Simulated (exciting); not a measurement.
Bi2O3, space group P-3m1, O K edge of atom 3, with 6 Bi at 2.65 Å (octahedral, site symmetry -3m); the tensor is averaged over the atoms equivalent by symmetry. Method: exciting, all-electron LAPW+lo, LDA, exchange and screened direct term (singlet BSE), 4×4×3 shifted k points, 27 conduction bands, |G+q| up to 3 bohr⁻¹, full RPA screening with nempty = 54, Lorentzian half width 0.45 eV.

```xyz
5
Lattice="3.8535 0.0000 0.0000 -1.9268 3.3372 0.0000 0.0000 0.0000 5.9273" Properties=species:S:1:pos:R:3 pbc="T T T"
Bi    0.0000    2.2248    1.4434
Bi    1.9268    1.1124    4.4839
O     0.0000    0.0000    0.0000
O     0.0000    2.2248    3.7432
O     1.9268    1.1124    2.1841
```

Energy from the Kohn–Sham onset, core level to the lowest empty state found on the meshes used; scaled to the maximum of the polarisation mean:

```
E (eV)  curve 1  curve 2
  -3.5     0.02     0.02
  -3.0     0.03     0.03
  -2.5     0.03     0.03
  -2.0     0.05     0.04
  -1.5     0.06     0.06
  -1.0     0.10     0.09
  -0.5     0.17     0.17
   0.0     0.33     0.35
   0.5     0.70     0.64
   1.0     0.94     0.81
   1.5     1.01     0.72
   2.0     1.07     0.85
   2.5     0.94     0.93
   3.0     0.65     0.73
   3.5     0.44     0.65
   4.0     0.30     0.47
   4.5     0.21     0.26
   5.0     0.12     0.14
   5.5     0.08     0.10
   6.0     0.07     0.09
   6.5     0.07     0.11
   7.0     0.08     0.13
   7.5     0.07     0.13
   8.0     0.06     0.08
   8.5     0.06     0.08
   9.0     0.09     0.11
   9.5     0.11     0.19
  10.0     0.14     0.23
  10.5     0.17     0.27
  11.0     0.21     0.29
  11.5     0.23     0.33
  12.0     0.25     0.34
  12.5     0.28     0.27
  13.0     0.34     0.18
  13.5     0.34     0.15
  14.0     0.37     0.16
  14.5     0.31     0.15
  15.0     0.26     0.13
  15.5     0.26     0.10
  16.0     0.24     0.10
  16.5     0.23     0.12
  17.0     0.20     0.14
  17.5     0.16     0.19
  18.0     0.13     0.23
```

Question: The curves are the diagonal elements of Im ε for ε ∥ c and ⊥ c. Which is which?

Curve 1: ε ⊥ c, maxima 1.9 eV (1.09) and 14.0 eV (0.37). Curve 2: ε ∥ c, maxima 0.9 eV (0.82), 2.4 eV (0.93) and 11.8 eV (0.34); 2 lower ones aren't listed. A K edge probes the empty p states along ε, which follow the bonds' lengths and directions.

What the underlying runs cost (exciting, LDA, LAPW, Bi2O3, 5 atoms, k-mesh 4×4×3), all on 2 MPI ranks of Arm Neoverse V2, shared host:

| run | empty bands | wall time |
| --- | --- | --- |
| SCF | – | 38 s |
| core-level BSE, from stored matrix elements | 27 | 14 min |

Each time is that of one step. Some steps read the files of earlier runs, which need not all be listed here.

[Banner, clock and machine lines of the logs are left out without a mark of their own.]

[Logs are printed without paths, hosts, clocks, repeated set-up lines and the standing remarks that a program may print on its own settings, such as how far it seeks lower states.]

[Hosts, paths, dates, database ids (printed as entryN), source tags and the programs' standing remarks are cut or masked in the printed files.]
